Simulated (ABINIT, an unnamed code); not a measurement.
# Converging GW for GeS2 (P4_2/nmc) in ABINIT

What does each rung of G0W0 on GeS2 (P4_2/nmc) cost, and what does it buy?

Main program and level: ABINIT 10.8.3; LDA and many-body steps on it, plane waves.

## 1. Set-up

It takes space group P4_2/nmc (No. 137, tetragonal). Conventional cell: a = 3.487 Å, b = 3.487 Å, c = 11.380 Å, α = 90.00°, β = 90.00°, γ = 90.00°. Nearest to Ge lie 4 S at 2.24 Å. S has 2 Ge at 2.24 Å nearest. Farther neighbours and most contacts between anions are not listed.

The cell and positions are those that the Materials Project relaxed with its own functionals (PBE, PBE+U or r2SCAN), kept fixed.

## 2. Empty states on the mesh, 4×4×1 mesh, 312 bands

This step: ABINIT 10.8.3; DFT, LDA, plane waves, norm-conserving pseudopotentials.

The sums over transitions need many empty states on a uniform mesh; this step solves for them.

run.abi

```
acell 3*1.0 Angstrom
rprim 
  3.487349550000 0.000000000000 0.000000000000
  0.000000000000 3.487349550000 0.000000000000
  0.000000000000 0.000000000000 11.380426210000
ntypat 2
znucl 32 16
natom 6
typat 1 1 2 2 2 2
xred 
  0.000000000000 0.000000000000 0.500000000000
  0.500000000000 0.500000000000 -0.000000000000
  0.000000000000 0.500000000000 0.876543660000
  0.000000000000 0.500000000000 0.376543660000
  0.500000000000 0.000000000000 0.623456340000
  0.500000000000 0.000000000000 0.123456340000
pp_dirpath "pseudos"
pseudos "Ge.upf, S.upf"
ecut 56
ngkpt 4 4 1
nshiftk 1
shiftk 0 0 0
kptopt 1
chksymbreak 0
iscf -2
irdden 1
istwfk *1
nband 312
nbdbuf 28
tolwfr 1e-09
nstep 60
prtvol 0
indata_prefix "in"
outdata_prefix "out"
tmpdata_prefix "tmp"
```

Run with:

```
OMP_NUM_THREADS=1 mpirun -n 4 abinit run.abi > log
```

Numbers of over 12 decimals in the logs are rounded to 6 here.

The program printed:

```text
.Version 10.8.3 of ABINIT. v10.8.2 released Aug 2026.

 Symmetries : space group P4_2/n m c (#137); Bravais tP (primitive tetrag.)
[... echo of the input left out ...]
== DATASET  1 ==================================================================
-   mpi_nproc: 4, omp_nthreads: 1 (-1 if OMP is not activated)

--- !DatasetInfo
iteration_state: {dtset: 1, }
dimensions: {natom: 6, nkpt: 6, mband: 312, nsppol: 1, nspinor: 1, nspden: 1, mpw: 18784, }
cutoff_energies: {ecut:  56.0, pawecutdg:  -1.0, }
[...]
3.11766    3.11766    3.11839    3.12317    3.16028    3.16590    3.18046    3.18062
   3.19138    3.19180    3.20896    3.22306    3.22442    3.22670    3.22969    3.23368
 prteigrs : prtvol=0 or 1, do not print more k-points.

== END DATASET(S) ==============================================================
================================================================================

 -outvars: echo values of variables after computation  --------
            nband         312
             nkpt           6
          spgroup         137
 [... the other variables as echoed above ...]

 Calculation completed.
```

Elapsed: 8.6 min, on 4 MPI ranks of Arm Neoverse V2, shared host; peak memory 1 GiB; 35 min of CPU time.

Numbers from this step:

```yaml
gap: 0.8966 eV
k_of_the_valence_top: 0.5, 0, 0
k_of_the_conduction_bottom: 0, 0, 0
least_direct_gap: 1.150 eV
k_points_computed: 6
lowest_point_of_the_top_converged_band_above_the_valence_top: 77.1429 eV
```

On this mesh the gap is 0.897 eV.

The density comes from a self-consistent run that is not shown.

## 3. Screening, 4×4×1 mesh, 65 bands, screening to 76.2 eV

The RPA dielectric matrix is built and inverted for each q.

This step: RPA screening on LDA, plane waves, norm-conserving pseudopotentials.

Changes to run.abi since step 2:

```diff
@@ -24,10 +24,11 @@
 chksymbreak 0
-iscf -2
-irdden 1
 istwfk *1
-nband 312
-nbdbuf 28
-tolwfr 1e-09
-nstep 60
-prtvol 0
+occopt 1
+irdwfk 1
+optdriver 3
+nband 65
+ecuteps 2.8
+inclvkb 2
+awtr 1
+symchi 1
 indata_prefix "in"
```

The program printed:

```text
.Version 10.8.3 of ABINIT. v10.8.2 released Aug 2026.

 Symmetries : space group P4_2/n m c (#137); Bravais tP (primitive tetrag.)
[... echo of the input left out ...]
== DATASET  1 ==================================================================
-   mpi_nproc: 4, omp_nthreads: 1 (-1 if OMP is not activated)

--- !DatasetInfo
iteration_state: {dtset: 1, }
dimensions: {natom: 6, nkpt: 6, mband: 65, nsppol: 1, nspinor: 1, nspden: 1, mpw: 18784, }
cutoff_energies: {ecut:  56.0, pawecutdg:  -1.0, }
electrons: {nelect:   6.80000000E+01, charge:   0.00000000E+00, occopt:   1.00000000E+00, tsmear:   1.00000000E-02, }

 SCREENING: Calculation of the susceptibility and dielectric matrices

 Based on a program developped by R.W. Godby, V. Olevano, G. Onida, and L. Reining.
 Incorporated in ABINIT by V. Olevano, G.-M. Rignanese, and M. Torrent.
.Using double precision arithmetic ; gwpc =  8

[... cell and pseudopotentials left out ...]
--------------------------------------------------------------------------------

 ==== K-mesh for the wavefunctions ====
 Number of points in the irreducible wedge :     6
[... list of points left out ...]
 Together with 16 symmetry operations and time-reversal symmetry
 yields    16 points in the full Brillouin Zone.

 ==== Q-mesh for the screening function ====
 Number of points in the irreducible wedge :     6
[... list of points left out ...]
 Together with 16 symmetry operations and time-reversal symmetry
 yields    16 points in the full Brillouin Zone.

 setmesh: FFT mesh size selected  =    30x   30x   90
          total number of points  =        81000

 vcoul_init : cutoff-mode = AUXILIARY_FUNCTION
 q-points for optical limit:   1
     1)      0.000010    0.000020    0.000030

- screening: taking advantage of time-reversal symmetry
- Maximum band index for partially occupied states nbvw = 34
- Remaining bands to be divided among processors   nbcw = 31
- Number of bands treated by each node ~7

 Number of electrons calculated from density =   68.0000; Expected =   68.0000
 average of density, n =  0.072805
 r_s =    1.4856
 omega_plasma =   26.0278 [eV]

 calculating chi0 at frequencies [eV] :
  1    0.000000E+00    0.000000E+00
  2    0.000000E+00    2.602777E+01

--------------------------------------------------------------------------------
  q-point number  1        q = ( 0.000000, 0.000000, 0.000000) [r.l.u.]
--------------------------------------------------------------------------------
[... chi0 elements left out ...]
 For q-point:  0.000010 0.000020 0.000030
  dielectric constant =   8.5416
  dielectric constant without local fields =   9.8538

  Average fulfillment of the sum rule on Im[epsilon] for q-point    1 :     29.89  [%]
[... wings left out ...]
  q-point number  2        q = ( 0.250000, 0.000000, 0.000000) [r.l.u.]
--------------------------------------------------------------------------------
[... chi0 elements left out ...]
  Average fulfillment of the sum rule on Im[epsilon] for q-point    2 :     31.35  [%]

 [... 4 further q-points ...]
```

The job ended after 47 s (4 MPI ranks; peak memory 2.3 GiB; 3.1 min of CPU time).

This step gave:

- ε∞ with local fields, on this mesh, along the program's q direction: 8.542
- the same without local fields: 9.854
- plasma frequency: 26.03 eV
- plane waves in the screening matrix: 221

Local fields lower ε∞ by 13 %. On a Γ-centred mesh this coarse the value itself is usually too large, while a short band sum pulls it down.

## 4. 65 bands, 76.2 eV

The self-energy is evaluated for the states that the input lists, and the levels follow from it, in one-shot runs by the linearised quasiparticle equation.

This step: G0W0 on LDA, plane waves, norm-conserving pseudopotentials.

Changes to run.abi since step 3:

```diff
@@ -27,8 +27,17 @@
 irdwfk 1
-optdriver 3
+optdriver 4
 nband 65
+gwcalctyp 0
+ecutsigx 56
+symsigma 1
+nkptgw 2
+kptgw 
+  0.5000000000 0.0000000000 0.0000000000
+  0.0000000000 0.0000000000 0.0000000000
+bdgw 
+  33 36
+  33 36
 ecuteps 2.8
-inclvkb 2
-awtr 1
-symchi 1
+irdscr 1
+ppmodel 1
 indata_prefix "in"
```

The program printed:

```text
.Version 10.8.3 of ABINIT. v10.8.2 released Aug 2026.

 Symmetries : space group P4_2/n m c (#137); Bravais tP (primitive tetrag.)
[... echo of the input left out ...]
== DATASET  1 ==================================================================
-   mpi_nproc: 4, omp_nthreads: 1 (-1 if OMP is not activated)

--- !DatasetInfo
iteration_state: {dtset: 1, }
dimensions: {natom: 6, nkpt: 6, mband: 65, nsppol: 1, nspinor: 1, nspden: 1, mpw: 18784, }
cutoff_energies: {ecut:  56.0, pawecutdg:  -1.0, }
electrons: {nelect:   6.80000000E+01, charge:   0.00000000E+00, occopt:   1.00000000E+00, tsmear:   1.00000000E-02, }

 SIGMA: Calculation of the GW corrections

 Based on a program developped by R.W. Godby, V. Olevano, G. Onida, and L. Reining.
 Incorporated in ABINIT by V. Olevano, G.-M. Rignanese, and M. Torrent.
.Using double precision arithmetic ; gwpc =  8

[... cell and pseudopotentials left out ...]
--------------------------------------------------------------------------------

 ==== K-mesh for the wavefunctions ====
 Number of points in the irreducible wedge :     6
[... list of points left out ...]
 Together with 16 symmetry operations and time-reversal symmetry
 yields    16 points in the full Brillouin Zone.

 ==== Q-mesh for screening function ====
 Number of points in the irreducible wedge :     6
[... list of points left out ...]
 Together with 16 symmetry operations and time-reversal symmetry
 yields    16 points in the full Brillouin Zone.

 vcoul_init : cutoff-mode = AUXILIARY_FUNCTION
 q-points for optical limit:   1
     1)      0.000010    0.000020    0.000030
 setmesh: FFT mesh size selected  =    48x   48x  150
          total number of points  =       345600

 Number of electrons calculated from density =   68.0000; Expected =   68.0000
 average of density, n =  0.072805
 r_s =    1.4856
 omega_plasma =   26.0278 [eV]

 === KS Band Gaps ===
  >>>> For spin  1
   Minimum direct gap =   1.1505 [eV], located at k-point      :   0.0000  0.0000  0.0000
   Fundamental gap    =   0.8966 [eV], Top of valence bands at :   0.5000  0.0000  0.0000
                                       Bottom of conduction at :   0.0000  0.0000  0.0000
 SIGMA fundamental parameters:
 PLASMON POLE MODEL  1
 number of plane-waves for SigmaX                18657
 number of plane-waves for SigmaC and W            221
 number of plane-waves for wavefunctions         18657
 number of bands                                    65
 number of independent spin polarizations            1
 number of spinorial components                      1
 number of k-points in IBZ                           6
 number of q-points in IBZ                           6
 number of symmetry operations                      16
 number of k-points in BZ                           16
 number of q-points in BZ                           16
 number of frequencies for dSigma/dE                 9
 frequency step for dSigma/dE [eV]                0.25
 number of omega for Sigma on real axis              0
 max omega for Sigma on real axis  [eV]           0.00
 zcut for avoiding poles [eV]                     0.10

 EPSILON^-1 parameters (SCR file):
 dimension of the eps^-1 matrix on file            221
 dimension of the eps^-1 matrix used               221
 number of plane-waves for wavefunctions         18657
 number of bands                                    65
 number of q-points in IBZ                           6
 number of frequencies                               2
 number of real frequencies                          1
 number of imag frequencies                          1

 matrix elements of self-energy operator (all in [eV])

 Perturbative Calculation

--- !SelfEnergy_ee
iteration_state: {dtset: 1, }
kpoint     : [   0.500,    0.000,    0.000, ]
spin       : 1
KS_gap     :    1.478
QP_gap     :    3.134
Delta_QP_KS:    1.656
data: !SigmaeeData |
     Band     E0 <VxcDFT>   SigX SigC(E0)      Z dSigC/dE  Sig(E)    E-E0       E
       33   3.242 -13.249 -16.625   3.389   0.774  -0.292 -13.239   0.010   3.252
       34   3.242 -13.249 -16.625   3.389   0.774  -0.292 -13.239   0.010   3.252
       35   4.720 -13.253  -8.675  -2.500   0.802  -0.247 -11.587   1.666   6.386
       36   4.720 -13.253  -8.675  -2.500   0.802  -0.247 -11.587   1.666   6.386

--- !SelfEnergy_ee
iteration_state: {dtset: 1, }
kpoint     : [   0.000,    0.000,    0.000, ]
spin       : 1
KS_gap     :    1.151
QP_gap     :    2.718
Delta_QP_KS:    1.567
data: !SigmaeeData |
     Band     E0 <VxcDFT>   SigX SigC(E0)      Z dSigC/dE  Sig(E)    E-E0       E
       33   2.988 -13.335 -16.501   3.217   0.775  -0.290 -13.295   0.040   3.028
       34   2.988 -13.335 -16.501   3.217   0.775  -0.290 -13.295   0.040   3.028
       35   4.139 -13.112  -8.603  -2.507   0.802  -0.246 -11.505   1.607   5.746
       36   4.923 -11.569  -6.819  -2.811   0.817  -0.224  -9.985   1.584   6.507

== END DATASET(S) ==============================================================
================================================================================

 -outvars: echo values of variables after computation  --------
           etotal      0.0000000000E+00
            nband          65
             nkpt           6
          spgroup         137
 [... the other variables as echoed above ...]

 Calculation completed.
```

Elapsed: 9.8 s, on 4 MPI ranks; peak memory 2.2 GiB.

Numbers from this step:

| Item | Value |
| --- | --- |
| G0W0 gap on the points computed | 2.494 eV |
| starting gap on the mesh | 0.8966 eV |
| k of the valence top | 0.5, 0, 0 |
| k of the conduction bottom | 0, 0, 0 |
| Z at the valence top | 0.774 |
| Z at the conduction bottom | 0.802 |
| least direct G0W0 gap on the computed points | 2.718 eV |

The gap on the mesh goes from 0.90 eV to 2.49 eV, a correction of +1.60 eV.

## 5. Screening, 4×4×1 mesh, 136 bands, screening to 141.5 eV

This step: RPA screening on LDA, plane waves, norm-conserving pseudopotentials.

Changes to run.abi since step 4:

```diff
@@ -27,17 +27,8 @@
 irdwfk 1
-optdriver 4
-nband 65
-gwcalctyp 0
-ecutsigx 56
-symsigma 1
-nkptgw 2
-kptgw 
-  0.5000000000 0.0000000000 0.0000000000
-  0.0000000000 0.0000000000 0.0000000000
-bdgw 
-  33 36
-  33 36
-ecuteps 2.8
-irdscr 1
-ppmodel 1
+optdriver 3
+nband 136
+ecuteps 5.2
+inclvkb 2
+awtr 1
+symchi 1
 indata_prefix "in"
```

The program printed:

```text
.Version 10.8.3 of ABINIT. v10.8.2 released Aug 2026.

 Symmetries : space group P4_2/n m c (#137); Bravais tP (primitive tetrag.)
[... echo of the input left out ...]
== DATASET  1 ==================================================================
-   mpi_nproc: 4, omp_nthreads: 1 (-1 if OMP is not activated)

--- !DatasetInfo
iteration_state: {dtset: 1, }
dimensions: {natom: 6, nkpt: 6, mband: 136, nsppol: 1, nspinor: 1, nspden: 1, mpw: 18784, }
cutoff_energies: {ecut:  56.0, pawecutdg:  -1.0, }
electrons: {nelect:   6.80000000E+01, charge:   0.00000000E+00, occopt:   1.00000000E+00, tsmear:   1.00000000E-02, }

 SCREENING: Calculation of the susceptibility and dielectric matrices

 Based on a program developped by R.W. Godby, V. Olevano, G. Onida, and L. Reining.
 Incorporated in ABINIT by V. Olevano, G.-M. Rignanese, and M. Torrent.
.Using double precision arithmetic ; gwpc =  8

[... cell and pseudopotentials left out ...]
--------------------------------------------------------------------------------

 ==== K-mesh for the wavefunctions ====
 Number of points in the irreducible wedge :     6
[... list of points left out ...]
 Together with 16 symmetry operations and time-reversal symmetry
 yields    16 points in the full Brillouin Zone.

 ==== Q-mesh for the screening function ====
 Number of points in the irreducible wedge :     6
[... list of points left out ...]
 Together with 16 symmetry operations and time-reversal symmetry
 yields    16 points in the full Brillouin Zone.

 setmesh: FFT mesh size selected  =    30x   30x   96
          total number of points  =        86400

 vcoul_init : cutoff-mode = AUXILIARY_FUNCTION
 q-points for optical limit:   1
     1)      0.000010    0.000020    0.000030

- screening: taking advantage of time-reversal symmetry
- Maximum band index for partially occupied states nbvw = 34
- Remaining bands to be divided among processors   nbcw = 102
- Number of bands treated by each node ~25

 Number of electrons calculated from density =   68.0000; Expected =   68.0000
 average of density, n =  0.072805
 r_s =    1.4856
 omega_plasma =   26.0278 [eV]

 calculating chi0 at frequencies [eV] :
  1    0.000000E+00    0.000000E+00
  2    0.000000E+00    2.602777E+01

--------------------------------------------------------------------------------
  q-point number  1        q = ( 0.000000, 0.000000, 0.000000) [r.l.u.]
--------------------------------------------------------------------------------
[... chi0 elements left out ...]
 For q-point:  0.000010 0.000020 0.000030
  dielectric constant =   8.5053
  dielectric constant without local fields =   9.8822

  Average fulfillment of the sum rule on Im[epsilon] for q-point    1 :     40.45  [%]
[... wings left out ...]
  q-point number  2        q = ( 0.250000, 0.000000, 0.000000) [r.l.u.]
--------------------------------------------------------------------------------
[... chi0 elements left out ...]
  Average fulfillment of the sum rule on Im[epsilon] for q-point    2 :     41.44  [%]

 [... 4 further q-points ...]
```

Elapsed: 2.6 min, on 4 MPI ranks; peak memory 3.2 GiB; 10 min of CPU time.

Numbers from this step:

- ε∞ with local fields, on this mesh, along the program's q direction: 8.505
- the same without local fields: 9.882
- plasma frequency: 26.03 eV
- plane waves in the screening matrix: 547

(Part 1 of 2 ends here.)

[Paths, hosts, dates, memory and timing lines, banners, echoed tables and standing remarks are left out of the program output.]

[Logs are printed without paths, hosts, clocks, repeated set-up lines and the standing remarks that a program may print on its own settings, such as how far it seeks lower states.]

[Runs of the session that timed out or met a known fault of the program may be left out.]

[Hosts, paths, dates, database ids (printed as entryN), source tags and the programs' standing remarks are cut or masked in the printed files.]

[G0W0 gaps are taken among the corrected bands and points alone; a level outside them can change the order at an edge.]

[Where the unnamed code stands beside ABINIT at settings called matched, ABINIT's density can come from a denser mesh and the files from another edition; pairs whose starting gaps differed by over 0.03 eV were left out, so agreement reads better than it is.]
